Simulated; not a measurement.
# BiBrO (P4/nmm): H_i (antibonding, by Br), q = +1, part 2 of 2

Wanted: the geometry of H_i (antibonding, by Br) at charge +1 in BiBrO (P4/nmm), and the states that it brings. We take a cell of 48 host atoms with 1 H put in.

Plane-wave PAW DFT, PBEsol; relaxation and single points of a defect supercell at fixed charge in a uniform background.

So far. Step 2 (Relaxation, PBEsol): Among the atoms that came to bonding distance: Br29–H49 1.70 Å (from 2.40).

## (3) Single point

Level of this step: plane-wave PAW DFT, PBEsol; single point of a charged defect supercell on the structure relaxed with PBEsol.

Defect states can disperse in a cell of this size, so the energy is taken again at a 2×2×2 shifted mesh, on the relaxed structure. This run also reports how far each state near the gap is spread.

The sampling is now a 2×2×2 shifted mesh.

The input, qp1.point/input.yaml:

```yaml
crystal:
  checkpoint: "../qp1.relax_smeared.run"
  host: checkpoint
total_charge: 1
basis:
  ecutwfc: 420
  xc_grid: 2
hamiltonian:
  xc: pbesol
kpoints:
  mp_grid: { grid: [2, 2, 2], shift: [0.5, 0.5, 0.5] }
scf:
  occupations: { method: fermi_dirac, width: 0.01 }
  max_iter: 100
output:
  forces: true
  eigenvalues: true
  charged_corrections:
    epsilon: [7.26, 7.26, 5.05]
    static_epsilon: [52.25, 52.25, 8.43]
    defect_position: [0.500517, 0.375, 0.428176]
  eigenstates: { localisation: true }
  populations: true
  band_densities: [{ bands: [v1, v1] }, { bands: [c1, c1] }]
  write_density: true
  write_potential: true
  volumetric_format: npy
checkpoint:
  read: "../qp1.relax_smeared.run"
  write: "../qp1.point.run"
  compress: false
  write_wavefunctions: false
  write_every: 100000
```

Run with:

```sh
$ dft run input.yaml --threads 4 --pin off --max-ram 7536MiB --backend cpu --events-out ev --progress --plain --runs-dir out
```

Numbers of over 12 decimals in the logs are rounded to 6 here.

The program printed:

```text
[...]
crystal.checkpoint: the structure is that of <dir>, a `relax` run, at its step 9: its result, under pbesol at a charge of 1 e; 49 atoms read, 0 with a starting moment; crystal.structure_sha256 for this input is
[...]
Crystal: 49 atoms, lattice volume = 1017.332 Å³
Basis set: ecut = 420 eV, 19855 PW (Γ), exchange–correlation on 150×150×120 points (8 copies of the dense FFT grid, shifted against one another)
Bands: 273, of which v1, the nominal top of the filled ones, is band 224 counted from 1 (223 counted from 0)
Symmetry: 1 space group operations
[...]
k-points: 4 of 8 (time reversal used)
[...]
iter 1 solved again at ethr=1.64e-5 eV; its pass at ethr=3.10e-3 eV (dr2=7.33e-2 eV) is discarded
[...]
SCF iter   7: F=-248668.224829 eV  HF=-248668.224829 eV  |F-HF|=1.34e-9  |Δ(HF+E_count)|=   4.27e-7  Δρ=1.46e-6  dr2=2.59e-8  ethr=2.23e-11  ⟨swp⟩=12.0  Hψ=8984  notcnv=0
SCF 1 converged in 7 iterations: F = -248668.224829 eV  dr2 = 2.59e-8
[...]
SCF converged after 7 iterations
Free energy (F): -248668.224829 eV
[...]
Internal energy: -248668.224829 eV  (E = F + TS)
E sigma→0 (E₀):  -248668.224829 eV
Fermi energy:    8.487962 eV
[...]
--- Forces (eV/Å), atoms counted from 1 ---
  atom   1  Bi     0.00084998     0.00360530    -0.13418488
  atom   2  Bi    -0.01220057    -0.01116247    -0.12071593
  [... 3 atoms left out ...]
  atom   6  Br     0.00487088     0.00128297     0.09470682
  [... 1 atom left out ...]
  atom   8  Br    -0.01361054    -0.01317233    -0.15346361
  [... 9 atoms left out ...]
  atom  18  Br     0.00137370     0.00530402     0.09466542
  [... 8 atoms left out ...]
  atom  27  Bi     0.01171702     0.01251179     0.12093850
  [... 1 atom left out ...]
  atom  29  Br     0.01290322     0.01335806     0.15426327
  [... 1 atom left out ...]
  atom  31  Br    -0.00156710    -0.00458398    -0.09395567
  [... 11 atoms left out ...]
  atom  43  Br    -0.00468284    -0.00160216    -0.09425774
  [... 1 atom left out ...]
  atom  45  O     -0.00265999     0.00360774     0.00090925
  [... 3 atoms left out ...]
  atom  49  H      0.00046285    -0.00031875    -0.00128819
  max |Σ_I F_I| component: 1.56e-6 eV/Å
[...]
F Makov-Payne    = n/a  (the rows are of the electrons' constant alone; dft place-levels tells what screens the charge)
[...]
--- Band table (eV) ---
[...]
[... further k-points left out ...]
--- Löwdin populations: 49 sites ---
  site symbol       q [e]
     0     Bi     13.7466
     1     Bi     13.7458
  [... 3 atoms left out ...]
     5     Br      7.3456
  [... 1 atom left out ...]
     7     Br      7.1896
  [... 9 atoms left out ...]
    17     Br      7.3457
  [... 8 atoms left out ...]
    26     Bi     13.7459
  [... 1 atom left out ...]
    28     Br      7.1891
  [... 1 atom left out ...]
    30     Br      7.3455
  [... 11 atoms left out ...]
    42     Br      7.3456
  [... 1 atom left out ...]
    44      O      6.7761
  [... 3 atoms left out ...]
    48      H      0.8733
  spilling = 0.004231 (of n_electrons = 448.000000)
--- Band densities, each state counted as filled ---
  window                                       electrons  max residual (eV)  cut levels
  bands: [v1, v1]                               2.000000             3.3e-9           0
  bands: [c1, c1]                               2.000000             1.7e-4           0
```

Elapsed: 41 s, on 4 threads of Intel Xeon Platinum 8559C (Emerald Rapids), shared host; peak memory 4.9 GiB; 2.6 min of CPU time.

Reading the cycles: dr2 is the Hartree energy of the density residual (eV), the measure of convergence; HF is the Harris–Foulkes estimate of the energy, which meets the free energy F at convergence.

Under PBEsol at a 2×2×2 shifted mesh the largest force component on this structure is 0.15 eV/Å, so it isn't at rest in these settings.

States next to the filling edge at the first k-point, on the run's own zero (eigenstates.tsv). The participation number counts the atoms that a state is spread over, of 49; bands count from 0.

| spin | band | energy (eV) | occupation | participation | largest share on | share |
| --- | --- | --- | --- | --- | --- | --- |
| both | 218 | 6.802 | 2.00 | 27.3 | Br43 | 0.06 |
| both | 219 | 6.811 | 2.00 | 26.1 | Br7 | 0.07 |
| both | 220 | 6.826 | 2.00 | 22.2 | Br19 | 0.07 |
| both | 221 | 6.982 | 2.00 | 28.4 | Br19 | 0.06 |
| both | 222 | 6.993 | 2.00 | 29.4 | Br19 | 0.05 |
| both | 223 | 7.080 | 2.00 | 34.7 | Br42 | 0.05 |
| both | 224 | 9.895 | 0.00 | 41.1 | Bi13 | 0.03 |
| both | 225 | 10.212 | 0.00 | 36.9 | Bi26 | 0.05 |
| both | 226 | 10.411 | 0.00 | 39.8 | Bi4 | 0.04 |
| both | 227 | 10.418 | 0.00 | 38.8 | Bi16 | 0.05 |
| both | 228 | 10.642 | 0.00 | 34.9 | Bi3 | 0.06 |

Under PBEsol at the first k-point of a 2×2×2 shifted mesh, the highest filled state is spread over 35 of 49 atoms, and the lowest empty one, 2.81 eV above it, is spread over 41 of 49 atoms.

Valence electrons by atom (Löwdin), nearest atoms first, with the excess over far atoms of the same element, which can also hold differences between inequivalent host sites (the log counts sites from 0):

| atom | distance from the centre (Å) | electrons | excess |
| --- | --- | --- | --- |
| H49 | 0.58 | 0.873 | - |
| Br8 | 1.40 | 7.190 | -0.133 |
| Br29 | 2.12 | 7.189 | -0.133 |
| Bi27 | 2.78 | 13.746 | -0.001 |
| Br43 | 3.20 | 7.346 | 0.023 |
| Br31 | 3.21 | 7.346 | 0.023 |
| Br18 | 3.66 | 7.346 | 0.023 |
| Br6 | 3.68 | 7.346 | 0.023 |

Smooth density of the highest filled band in the ac plane at fractional y = 0.375, through the centre, with atoms of Bi and Br and H within 0.45 Å of it.

Values in units of 1e-3 Å⁻³, 12 rows by 16 columns, each cell a mean:
```
0.2 0.1 0.1 0.2 0.3 0.8 1.0 0.4 0.2 0.1 0.1 0.2 0.2 0.9 0.9 0.3
0.1 0.5 0.6 0.2 0.9 0.8 0.2 1.6 0.1 0.1 0.1 0.1 1.0 1.1 0.1 1.0
0.5 2.8 3.4 1.0 0.8 2.4 2.3 1.9 0.2 0.6 0.4 0.1 1.3 2.5 1.4 1.3
1.8 3.4 2.7 2.9 0.2 1.1 1.4 0.4 0.6 1.9 0.7 0.2 0.3 1.3 1.3 0.3
1.9 4.5 3.7 2.8 0.2 0.1 0.1 0.0 0.6 0.5 1.2 1.0 0.1 0.1 0.1 0.1
0.5 2.0 2.3 0.7 0.1 0.3 0.3 0.1 0.2 0.8 1.7 0.5 0.1 0.3 0.3 0.1
0.1 0.1 0.2 0.1 0.4 1.9 1.2 0.4 0.0 0.1 0.2 0.1 0.7 2.8 3.5 1.3
0.3 0.1 0.2 0.1 0.4 1.2 0.2 1.1 0.1 0.1 0.2 0.1 1.9 3.9 2.3 3.4
0.3 1.6 2.2 0.9 0.1 0.5 1.7 0.8 0.3 1.8 2.1 0.5 1.4 4.4 3.6 2.4
0.8 1.3 0.8 2.2 0.2 0.2 0.4 0.2 1.2 2.2 0.9 1.7 0.4 2.0 2.3 0.7
0.5 0.8 0.8 1.2 0.1 0.1 0.1 0.1 0.7 1.2 0.6 1.0 0.1 0.3 0.3 0.1
0.2 0.5 0.8 0.2 0.3 0.1 0.1 0.2 0.3 0.6 0.7 0.3 0.2 0.1 0.2 0.2
```
Columns run along a (11.0 Å), rows up along c (8.3 Å). Atoms in or near the plane, at fractional coordinates: Bi at (0.37, 0.86), Bi at (0.12, 0.15), Br at (0.12, 0.66), Br at (0.38, 0.37), Bi at (0.88, 0.85), Bi at (0.63, 0.14), Br at (0.62, 0.63), Br at (0.88, 0.33), H at (0.50, 0.50).

Smooth density of the lowest empty band in the ac plane at fractional y = 0.375, through the centre, with atoms of Bi and Br and H within 0.45 Å of it.

Ten steps, logarithmic in the rise over the least value, from '_' (0.01 × 1e-2 Å⁻³) to '@' (2.33 × 1e-2 Å⁻³), each cell a mean:
```
++**##%%%%##**++++##@@@@@@%%##++++**##%%%%##++++**%%@@@@@@%%**
++++++****++====++####****####++==++******++====**##%%##%%%%**
==--==++++==--::--====----++++----====++====----==++==--==**++
::::--====--..____::++##**==......::--==--::......--**##**==::
....::----::....--++++++++==--..__::--==--::..::====++**++==--
--..--====--..--++##%%%%%%##++--__::====--::::==**##########++
----==--::==----++**%%%%%%##**--..--++++==::::==**##%%%%%%##++
----==::..++==::==++**####**++--..--==::--::::==++**######**++
::--++====++--::--==++++++++==--::==--..----::--==++****++++==
..::==++++==::__..::--====------::========--..::----======--::
____::----::..____....::::::--++==::--==--::__....::::::::..__
____..::::....______..::::..--++++::......________..::::..____
..::::------::::....--======--====----::::::..____::======::__
::--==++++====--::::==----==--::--==========--....==++++++==..
--++********++==--::--..::==--::==++******++==--::====::====::
==**##%%%%##**++--::--======::::==**########++==--====__====--
==**%%%%%%%%##++--::--==++==..::++**%%%%%%##**==::--==--==--::
--++**++++****==--..::====--....==++********++--..::--==--::..
..::==####==::::....::------..__..::==##**----..__..------::..
--==++++++++--::..::--====----::--==++**++==::....--======----
++##**====****==--==++++++++====++**++--==**++----==++++++====
++##@@@@@@%%##++==++**####**++==**%%%%%%%%%%**++==**######**++
++##%%@@@@%%##++++**%%@@%%%%**++**##@@@@@@%%**++++##%%@@%%##**
```
Columns run along a (11.0 Å), rows up along c (8.3 Å). Atoms in or near the plane, at fractional coordinates: Bi at (0.37, 0.86), Bi at (0.12, 0.15), Br at (0.12, 0.66), Br at (0.38, 0.37), Bi at (0.88, 0.85), Bi at (0.63, 0.14), Br at (0.62, 0.63), Br at (0.88, 0.33), H at (0.50, 0.50).

Valence density in the ac plane at fractional y = 0.375, through the centre, with atoms of Bi and Br and H within 0.45 Å of it. It is the smooth field of the valence electrons, not physical close to the nuclei.

Ten steps, logarithmic in the rise over the least value, from '0' (0.0 e/Å³) to '9' (7.5 e/Å³), each cell a mean:
```
2111111123455422111111122344432
1100001125788642100000113578753
2100000136999852100000013699974
2112211136999852100000014799974
2234432235788742112221113689864
2355554223565422234443112466643
3455555321233212355554311233322
3554355310111112455455310011111
2455554310000012454355310000001
1355553200000123455555310000000
0234432100122235555554200000000
0011110012344445533332100122210
0000000013555554321110002345432
1000000024554553210000013555553
1000000124543553100000024554554
2112211124555553111211124553554
2234432113455532123443223555553
2468864211233321246775322445432
3589985210111111368997421223222
3689985310000001369998521111111
2579975210000001368997421000001
2356653211100111246775321100011
2223322222222212223333221112222
```
Columns run along a (11.0 Å), rows up along c (8.3 Å). Atoms in or near the plane, at fractional coordinates: Bi at (0.37, 0.86), Bi at (0.12, 0.15), Br at (0.12, 0.66), Br at (0.38, 0.37), Bi at (0.88, 0.85), Bi at (0.63, 0.14), Br at (0.62, 0.63), Br at (0.88, 0.33), H at (0.50, 0.50).

From the caveats of place-levels on the PBEsol run of this state at a 2×2×2 shifted mesh, each cut to its opening words:

- charge +1: it parts from the run at its places by a charge that spreads by about 5.3 Å along one vector (1.9 Å or more is wide), by its potential at epsilon [7.26, 7.26, [...]

## (4) Results

| Item | Value |
| --- | --- |
| charge | +1 |
| total moment | none, the run has no spin polarisation |
| energy gained in the first finished relaxation of this state as set up | 1.01 eV, from the start as set up |
| largest displacement from the places given at the start | 0.59 Å |
| neighbours of H49 | Br 1.70, Br 1.70, Bi 3.30, Bi 3.30, Br 3.40, Br 3.40, Br 3.40, Br 3.40 Å |
| highest filled state at the first k-point | spread over 35 of 49 atoms |
| lowest empty state at the first k-point | 2.81 eV above it, spread over 41 of 49 atoms |

What this shows: At charge +1 the cell relaxes by 1.01 eV from its start (a figure that depends in part on that start) in its first finished relaxation; after the last one (PBEsol) atoms stand up to 0.59 Å from the places given at the start; at the first k-point the highest filled state is spread over 35 of 49 atoms and the lowest empty one lies 2.81 eV above it. place-levels (PBEsol) holds charge +1 at 0 μB. The energy fell by 1.009 eV from the randomly displaced start; against the sites as typed, H49 ends farthest off, by 0.59 Å, once the mean shift is taken out. Against a neutral run at the same places, place-levels reads the difference in charge as wide (5.33 Å where it is widest against the cell, wide from 1.91 Å); the carrier so read can be that of either run. Limits: the images are only 8.3 Å apart; PBEsol makes the gap too small and tends to spread out bound carriers; spin–orbit coupling, which can matter with heavy atoms, is left out; force components of up to 0.15 eV/Å remain in a run at the final settings.

[Logs are printed without paths, hosts, clocks, repeated set-up lines and the standing remarks that a program may print on its own settings, such as how far it seeks lower states.]

[Hosts, paths, dates, database ids (printed as entryN), source tags and the programs' standing remarks are cut or masked in the printed files.]

[A defect's name tells the site on which it was built; relaxed atoms can leave that site.]

[For some hosts the program warned that the k-mesh of the response run may be too coarse for force constants and the static dielectric constant; such warnings are not shown here.]
